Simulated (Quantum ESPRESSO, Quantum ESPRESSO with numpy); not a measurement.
# CdSe under uniaxial strain along [110], part 2 of 2

How do the gap, the valleys and the masses of CdSe change under stress along [110]? The cell was relaxed beforehand at this level; its volume lies 2.6 % under that of the starting entry.

Quantum ESPRESSO 7.5; DFT PBEsol, scalar-relativistic, plane waves, GBRV ultrasoft pseudopotentials.

So far, gap (eV): step 4 (band edges, strain +0 %) 0.450; step 6 (strain -0.005) 0.436; step 8 (strain 0.005) 0.433; step 10 (strain -0.01) 0.421; step 12 (strain 0.01) 0.418.

### Step 14. Band edges, strain -1.5 %

File bands.in:

```
&control
  verbosity = 'high'
   calculation = 'bands'
   prefix = 'x'
   outdir = './tmp'
   pseudo_dir = './pseudo'
/
&system
  nbnd = 17
   ibrav = 0
   nat = 2
   ntyp = 2
   ecutwfc = 40.0
   ecutrho = 240.0
   occupations = 'smearing'
   smearing = 'gaussian'
   degauss = 0.001
/
&electrons
  diago_full_acc = .true.
  diago_thr_init = 1.0d-9
   conv_thr = 1.0d-10
   mixing_beta = 0.7
   electron_maxstep = 100
/
ATOMIC_SPECIES
 Cd    112.4140  Cd.upf
 Se     78.9710  Se.upf
CELL_PARAMETERS angstrom
    -0.022618179    3.019890933    3.072469183
     3.019890933   -0.022618179    3.072469183
     2.997272754    2.997272754    0.000000000
ATOMIC_POSITIONS crystal
 Cd    -0.001599706  -0.001599706   0.001599706
 Se     0.251599706   0.251599706   0.248400294
K_POINTS crystal
 106
   0.000000000  0.000000000  0.000000000 1
  -0.000028798  0.003845045  0.003816246 1
   0.003845045 -0.000028798  0.003816246 1
   0.003911989  0.003911989  0.000000000 1
   0.002698494  0.002698494  0.005396987 1
  -0.002739221  0.002739221  0.000000000 1
   0.002745831  0.005485051  0.002698494 1
  -0.002786558 -0.000047337  0.002698494 1
      [... 98 more points cut here ...]
```

Started as:

```
$ OMP_NUM_THREADS=1 mpirun -n 4 pw.x -nk 4 -in bands.in > bands.out
```

It took 15 s on 4 MPI ranks of Intel Xeon Platinum 8488C (Sapphire Rapids), shared host; peak memory 0.1 GiB.

Principal masses from central differences at 0.008 and 0.03 1/Å; none where several bands meet, where no mass tensor could be fitted or where the gap at the point is too small for a parabola; 0.04 and 0.08 1/Å away from Γ, extrapolated to zero step, since the plane-wave count jumps with k; none for the valence maximum, since another band lies close below it and the curvature changes within a few kT or between the two step lengths. Band extrema:

| band | point | k1 | k2 | k3 | valleys in the zone | degeneracy | E - E_VBM (eV) | direct gap there (eV) | m1 (m_e) | m2 (m_e) | m3 (m_e) | DOS mass of one valley (m_e) | conductivity mass (m_e) | non-parabolicity (1/eV) |
| --- | --- | --- | --- | --- | --- | --- | --- | --- | --- | --- | --- | --- | --- | --- |
| conduction | Γ | 0 | 0 | 0 | 1 | 1 | 0.4038 | 0.4038 | 0.0431 | 0.0463 | 0.049 | 0.0461 | 0.046 | 2.1 |
| valence | Γ | 0 | 0 | 0 | 1 | 1 | 0 | 0.4038 | - | - | - | - | - | - |

The gap is 0.404 eV, -46 meV against the first member of the series.

### Step 15. Cell, strain +1.5 %

The cell differs from the one that the last finished run ended in (a 4.308 → 4.294 Å, b 4.308 → 4.294 Å, c 4.239 → 4.368 Å, α 60.5 → 59.4°, β 60.5 → 59.4°, γ 59.9 → 60.2°).

File relax.in:

```
&control
   calculation = 'relax'
   prefix = 'x'
   outdir = './tmp'
   pseudo_dir = './pseudo'
   tprnfor = .true.
   tstress = .true.
   forc_conv_thr = 1.5d-04
   etot_conv_thr = 1.0d-06
   nstep = 40
/
&system
   ibrav = 0
   nat = 2
   ntyp = 2
   ecutwfc = 40.0
   ecutrho = 240.0
   occupations = 'smearing'
   smearing = 'gaussian'
   degauss = 0.001
/
&electrons
   conv_thr = 1.0d-10
   mixing_beta = 0.7
   electron_maxstep = 100
/
&ions
/
ATOMIC_SPECIES
 Cd    112.4140  Cd.upf
 Se     78.9710  Se.upf
CELL_PARAMETERS angstrom
     0.022370527    3.066189722    3.005495544
     3.066189722    0.022370527    3.005495544
     3.088560250    3.088560250    0.000000000
ATOMIC_POSITIONS crystal
 Cd     0.000000000   0.000000000   0.000000000
 Se     0.250000000   0.250000000   0.250000000
K_POINTS automatic
 8 8 8 0 0 0
```

Started as:

```
$ OMP_NUM_THREADS=1 mpirun -n 4 pw.x -nk 4 -in relax.in > relax.out
```

Wall time 48 s (4 MPI ranks); peak memory 0.1 GiB; 3.2 min of CPU time.

With a free strain of +0.03 % and -1.23 %, built into this cell, the stress on the free axes is gone.

### Step 16. Band edges, strain +1.5 %

File bands.in:

```
&control
  verbosity = 'high'
   calculation = 'bands'
   prefix = 'x'
   outdir = './tmp'
   pseudo_dir = './pseudo'
/
&system
  nbnd = 17
   ibrav = 0
   nat = 2
   ntyp = 2
   ecutwfc = 40.0
   ecutrho = 240.0
   occupations = 'smearing'
   smearing = 'gaussian'
   degauss = 0.001
/
&electrons
  diago_full_acc = .true.
  diago_thr_init = 1.0d-9
   conv_thr = 1.0d-10
   mixing_beta = 0.7
   electron_maxstep = 100
/
ATOMIC_SPECIES
 Cd    112.4140  Cd.upf
 Se     78.9710  Se.upf
CELL_PARAMETERS angstrom
     0.022370527    3.066189722    3.005495544
     3.066189722    0.022370527    3.005495544
     3.088560250    3.088560250    0.000000000
ATOMIC_POSITIONS crystal
 Cd     0.001581083   0.001581083  -0.001581083
 Se     0.248418917   0.248418917   0.251581083
K_POINTS crystal
 106
   0.000000000  0.000000000  0.000000000 1
   0.000028483  0.003903994  0.003932477 1
   0.003903994  0.000028483  0.003932477 1
   0.003826716  0.003826716  0.000000000 1
   0.002780681  0.002780681  0.005561362 1
  -0.002740400  0.002740400  0.000000000 1
   0.002726037  0.005466437  0.002780681 1
  -0.002685756  0.000054644  0.002780681 1
      [... 98 more points cut here ...]
```

Started as:

```
$ OMP_NUM_THREADS=1 mpirun -n 4 pw.x -nk 4 -in bands.in > bands.out
```

Wall time 15 s (4 MPI ranks); peak memory 0.1 GiB; 57 s of CPU time.

Principal masses from central differences at 0.008 and 0.03 1/Å; none where several bands meet, where no mass tensor could be fitted or where the gap at the point is too small for a parabola; 0.04 and 0.08 1/Å away from Γ, extrapolated to zero step, since the plane-wave count jumps with k; none for the valence maximum, since another band lies close below it and the curvature changes within a few kT or between the two step lengths. Band extrema:

| band | point | k1 | k2 | k3 | valleys in the zone | degeneracy | E - E_VBM (eV) | direct gap there (eV) | m1 (m_e) | m2 (m_e) | m3 (m_e) | DOS mass of one valley (m_e) | conductivity mass (m_e) | non-parabolicity (1/eV) |
| --- | --- | --- | --- | --- | --- | --- | --- | --- | --- | --- | --- | --- | --- | --- |
| conduction | Γ | 0 | 0 | 0 | 1 | 1 | 0.4032 | 0.4032 | 0.042 | 0.0451 | 0.0479 | 0.045 | 0.0449 | 2.1 |
| valence | Γ | 0 | 0 | 0 | 1 | 1 | 0 | 0.4032 | - | - | - | - | - | - |

The gap is 0.403 eV, -46 meV against the first member of the series.

### Step 17. Cell, strain -2 %

The cell differs from the one that the last finished run ended in (a 4.294 → 4.311 Å, b 4.294 → 4.311 Å, c 4.368 → 4.217 Å, α 59.4 → 60.7°, β 59.4 → 60.7°, γ 60.2 → 59.9°).

Changes to relax.in since step 15:

```diff
@@ -32,5 +32,5 @@
 CELL_PARAMETERS angstrom
-     0.022370527    3.066189722    3.005495544
-     3.066189722    0.022370527    3.005495544
-     3.088560250    3.088560250    0.000000000
+    -0.030076797    3.012134969    3.083378039
+     3.012134969   -0.030076797    3.083378039
+     2.982058172    2.982058172    0.000000000
 ATOMIC_POSITIONS crystal
```

Started as:

```
$ OMP_NUM_THREADS=1 mpirun -n 4 pw.x -nk 4 -in relax.in > relax.out
```

It took 49 s on 4 MPI ranks; peak memory 0.1 GiB.

With a free strain of -0.02 % and +1.33 %, built into this cell, the stress on the free axes is gone.

### Step 18. Band edges, strain -2 %

File bands.in:

```
&control
  verbosity = 'high'
   calculation = 'bands'
   prefix = 'x'
   outdir = './tmp'
   pseudo_dir = './pseudo'
/
&system
  nbnd = 17
   ibrav = 0
   nat = 2
   ntyp = 2
   ecutwfc = 40.0
   ecutrho = 240.0
   occupations = 'smearing'
   smearing = 'gaussian'
   degauss = 0.001
/
&electrons
  diago_full_acc = .true.
  diago_thr_init = 1.0d-9
   conv_thr = 1.0d-10
   mixing_beta = 0.7
   electron_maxstep = 100
/
ATOMIC_SPECIES
 Cd    112.4140  Cd.upf
 Se     78.9710  Se.upf
CELL_PARAMETERS angstrom
    -0.030076797    3.012134969    3.083378039
     3.012134969   -0.030076797    3.083378039
     2.982058172    2.982058172    0.000000000
ATOMIC_POSITIONS crystal
 Cd    -0.002124529  -0.002124529   0.002124529
 Se     0.252124529   0.252124529   0.247875471
K_POINTS crystal
 106
   0.000000000  0.000000000  0.000000000 1
  -0.000038295  0.003835169  0.003796874 1
   0.003835169 -0.000038295  0.003796874 1
   0.003925879  0.003925879  0.000000000 1
   0.002684796  0.002684796  0.005369591 1
  -0.002738953  0.002738953  0.000000000 1
   0.002748937  0.005487890  0.002684796 1
  -0.002803094 -0.000064141  0.002684796 1
      [... 98 more points cut here ...]
```

Started as:

```
$ OMP_NUM_THREADS=1 mpirun -n 4 pw.x -nk 4 -in bands.in > bands.out
```

Elapsed: 20 s, on 4 MPI ranks; peak memory 0.1 GiB; 77 s of CPU time.

Principal masses from central differences at 0.008 and 0.03 1/Å; none where several bands meet, where no mass tensor could be fitted or where the gap at the point is too small for a parabola; 0.04 and 0.08 1/Å away from Γ, extrapolated to zero step, since the plane-wave count jumps with k; none for the valence maximum, since another band lies close below it and the curvature changes within a few kT or between the two step lengths. Band extrema:

| band | point | k1 | k2 | k3 | valleys in the zone | degeneracy | E - E_VBM (eV) | direct gap there (eV) | m1 (m_e) | m2 (m_e) | m3 (m_e) | DOS mass of one valley (m_e) | conductivity mass (m_e) | non-parabolicity (1/eV) |
| --- | --- | --- | --- | --- | --- | --- | --- | --- | --- | --- | --- | --- | --- | --- |
| conduction | Γ | 0 | 0 | 0 | 1 | 1 | 0.3862 | 0.3862 | 0.042 | 0.0464 | 0.0502 | 0.0461 | 0.046 | 2.1 |
| valence | Γ | 0 | 0 | 0 | 1 | 1 | 0 | 0.3862 | - | - | - | - | - | - |

The gap is 0.386 eV, -63 meV against the first member of the series.

### Step 19. Cell, strain +2 %

The cell differs from the one that the last finished run ended in (a 4.311 → 4.291 Å, b 4.311 → 4.291 Å, c 4.217 → 4.389 Å, α 60.7 → 59.2°, β 60.7 → 59.2°, γ 59.9 → 60.2°).

Changes to relax.in since step 17:

```diff
@@ -32,5 +32,5 @@
 CELL_PARAMETERS angstrom
-    -0.030076797    3.012134969    3.083378039
-     3.012134969   -0.030076797    3.083378039
-     2.982058172    2.982058172    0.000000000
+     0.029757612    3.074017220    2.993922928
+     3.074017220    0.029757612    2.993922928
+     3.103774832    3.103774832    0.000000000
 ATOMIC_POSITIONS crystal
```

Started as:

```
$ OMP_NUM_THREADS=1 mpirun -n 4 pw.x -nk 4 -in relax.in > relax.out
```

It took 56 s on 4 MPI ranks; peak memory 0.1 GiB; 3.7 min of CPU time.

With a free strain of +0.04 % and -1.61 %, built into this cell, the stress on the free axes is gone.

### Step 20. Band edges, strain +2 %

File bands.in:

```
&control
  verbosity = 'high'
   calculation = 'bands'
   prefix = 'x'
   outdir = './tmp'
   pseudo_dir = './pseudo'
/
&system
  nbnd = 17
   ibrav = 0
   nat = 2
   ntyp = 2
   ecutwfc = 40.0
   ecutrho = 240.0
   occupations = 'smearing'
   smearing = 'gaussian'
   degauss = 0.001
/
&electrons
  diago_full_acc = .true.
  diago_thr_init = 1.0d-9
   conv_thr = 1.0d-10
   mixing_beta = 0.7
   electron_maxstep = 100
/
ATOMIC_SPECIES
 Cd    112.4140  Cd.upf
 Se     78.9710  Se.upf
CELL_PARAMETERS angstrom
     0.029757612    3.074017220    2.993922928
     3.074017220    0.029757612    2.993922928
     3.103774832    3.103774832    0.000000000
ATOMIC_POSITIONS crystal
 Cd     0.002101345   0.002101345  -0.002101345
 Se     0.247898655   0.247898655   0.252101345
K_POINTS crystal
 106
   0.000000000  0.000000000  0.000000000 1
   0.000037889  0.003913960  0.003951849 1
   0.003913960  0.000037889  0.003951849 1
   0.003811981  0.003811981  0.000000000 1
   0.002794379  0.002794379  0.005588758 1
  -0.002740797  0.002740797  0.000000000 1
   0.002722269  0.005463066  0.002794379 1
  -0.002668686  0.000072110  0.002794379 1
      [... 98 more points cut here ...]
```

Started as:

```
$ OMP_NUM_THREADS=1 mpirun -n 4 pw.x -nk 4 -in bands.in > bands.out
```

Wall time 17 s (4 MPI ranks); peak memory 0.1 GiB.

Principal masses from central differences at 0.008 and 0.03 1/Å; none where several bands meet, where no mass tensor could be fitted or where the gap at the point is too small for a parabola; 0.04 and 0.08 1/Å away from Γ, extrapolated to zero step, since the plane-wave count jumps with k; none for the valence maximum, since another band lies close below it and the curvature changes within a few kT or between the two step lengths. Band extrema:

| band | point | k1 | k2 | k3 | valleys in the zone | degeneracy | E - E_VBM (eV) | direct gap there (eV) | m1 (m_e) | m2 (m_e) | m3 (m_e) | DOS mass of one valley (m_e) | conductivity mass (m_e) | non-parabolicity (1/eV) |
| --- | --- | --- | --- | --- | --- | --- | --- | --- | --- | --- | --- | --- | --- | --- |
| conduction | Γ | 0 | 0 | 0 | 1 | 1 | 0.3896 | 0.3896 | 0.041 | 0.0449 | 0.0487 | 0.0448 | 0.0447 | 2.2 |
| valence | Γ | 0 | 0 | 0 | 1 | 1 | 0 | 0.3896 | - | - | - | - | - | - |

The gap is 0.390 eV, -60 meV against the first member of the series.

### Step 21. The series

This step: DFT PBEsol, scalar-relativistic, plane waves, GBRV ultrasoft pseudopotentials (Quantum ESPRESSO with numpy post-processing).

Strain along 110 imposed, the two axes across it free; first free axis [1-10], second 001. Series, by row:

| imposed strain | strain of the first free axis | strain of the second free axis | pressure (GPa) | volume (Å³/atom) | gap (eV) | VBM | CBM | electron conductivity mass (m_e) | hole conductivity mass (m_e) | next valence level below the top (eV) |
| --- | --- | --- | --- | --- | --- | --- | --- | --- | --- | --- |
| -0.02 | -2.30e-4 | 0.0133 | 0.3 | 27.97 | 0.3862 | Γ | Γ | 0.046 | - | 0.0921 |
| -0.015 | -1.30e-4 | 0.00971 | 0.22 | 28.02 | 0.4038 | Γ | Γ | 0.046 | - | 0.0683 |
| -0.01 | -6.00e-5 | 0.00611 | 0.15 | 28.06 | 0.4206 | Γ | Γ | 0.0459 | - | 0.0451 |
| -0.005 | -7.00e-5 | 0.00263 | 0.07 | 28.11 | 0.4364 | Γ | Γ | 0.0458 | - | 0.0221 |
| 0 | -3.30e-4 | -5.70e-4 | -0.01 | 28.15 | 0.4495 | Γ | Γ | 0.0456 | 0.913 | - |
| 0.005 | 1.10e-4 | -0.0048 | -0.08 | 28.18 | 0.4326 | Γ | Γ | 0.0454 | - | 0.0124 |
| 0.01 | 1.70e-4 | -0.00851 | -0.15 | 28.22 | 0.4177 | Γ | Γ | 0.0451 | - | 0.0203 |
| 0.015 | 3.00e-4 | -0.0123 | -0.22 | 28.25 | 0.4032 | Γ | Γ | 0.0449 | - | 0.028 |
| 0.02 | 4.40e-4 | -0.0161 | -0.3 | 28.29 | 0.3896 | Γ | Γ | 0.0447 | - | 0.0348 |

### Step 22. Results

```
strain -2 %   : gap 0.386 eV, electron conductivity mass 0.046 mₑ
strain -1.5 % : gap 0.404 eV, electron conductivity mass 0.046 mₑ
strain -1 %   : gap 0.421 eV, electron conductivity mass 0.0459 mₑ
strain -0.5 % : gap 0.436 eV, electron conductivity mass 0.0458 mₑ
strain +0 %   : gap 0.450 eV, electron conductivity mass 0.0456 mₑ
strain +0.5 % : gap 0.433 eV, electron conductivity mass 0.0454 mₑ
strain +1 %   : gap 0.418 eV, electron conductivity mass 0.0451 mₑ
strain +1.5 % : gap 0.403 eV, electron conductivity mass 0.0449 mₑ
strain +2 %   : gap 0.390 eV, electron conductivity mass 0.0447 mₑ
```

**Reading.** Under compression the gap changes by -32 meV for each per cent of compression (line through 5 points, worst residual 2 meV). Under tension the gap changes by -30 meV for each per cent of tension (line through 5 points, worst residual 1 meV). At small strain [1-10] responds with 0.01 times the imposed strain, and [001] with -0.74 times. The strain splits the valence top: the next level lies 45 meV below it at -1 % and 20 meV below it at +1 %. Without spin–orbit coupling, spacings that are not well above its splitting, and the hole masses, are not those of the real crystal. The structure type is kept, and no dislocations or phase changes relieve the strain. Valleys keep the names that they have in the unstrained crystal. Masses in the series are curvatures where the edge is a single band and thermal averages where it is degenerate or crowded, so they are not all alike in kind. Semilocal functionals usually give gaps that are too small, and light masses that are too light along with them. Spin–orbit coupling is left out, which can shift and split bands of the heavier elements. The relaxation ended in space group F-43m.

[Launcher and loader lines and one remark on files are left out of these logs.]

[Logs are printed without paths, hosts, clocks, repeated set-up lines and the standing remarks that a program may print on its own settings, such as how far it seeks lower states.]

[Hosts, paths, dates, database ids (printed as entryN), source tags and the programs' standing remarks are cut or masked in the printed files.]
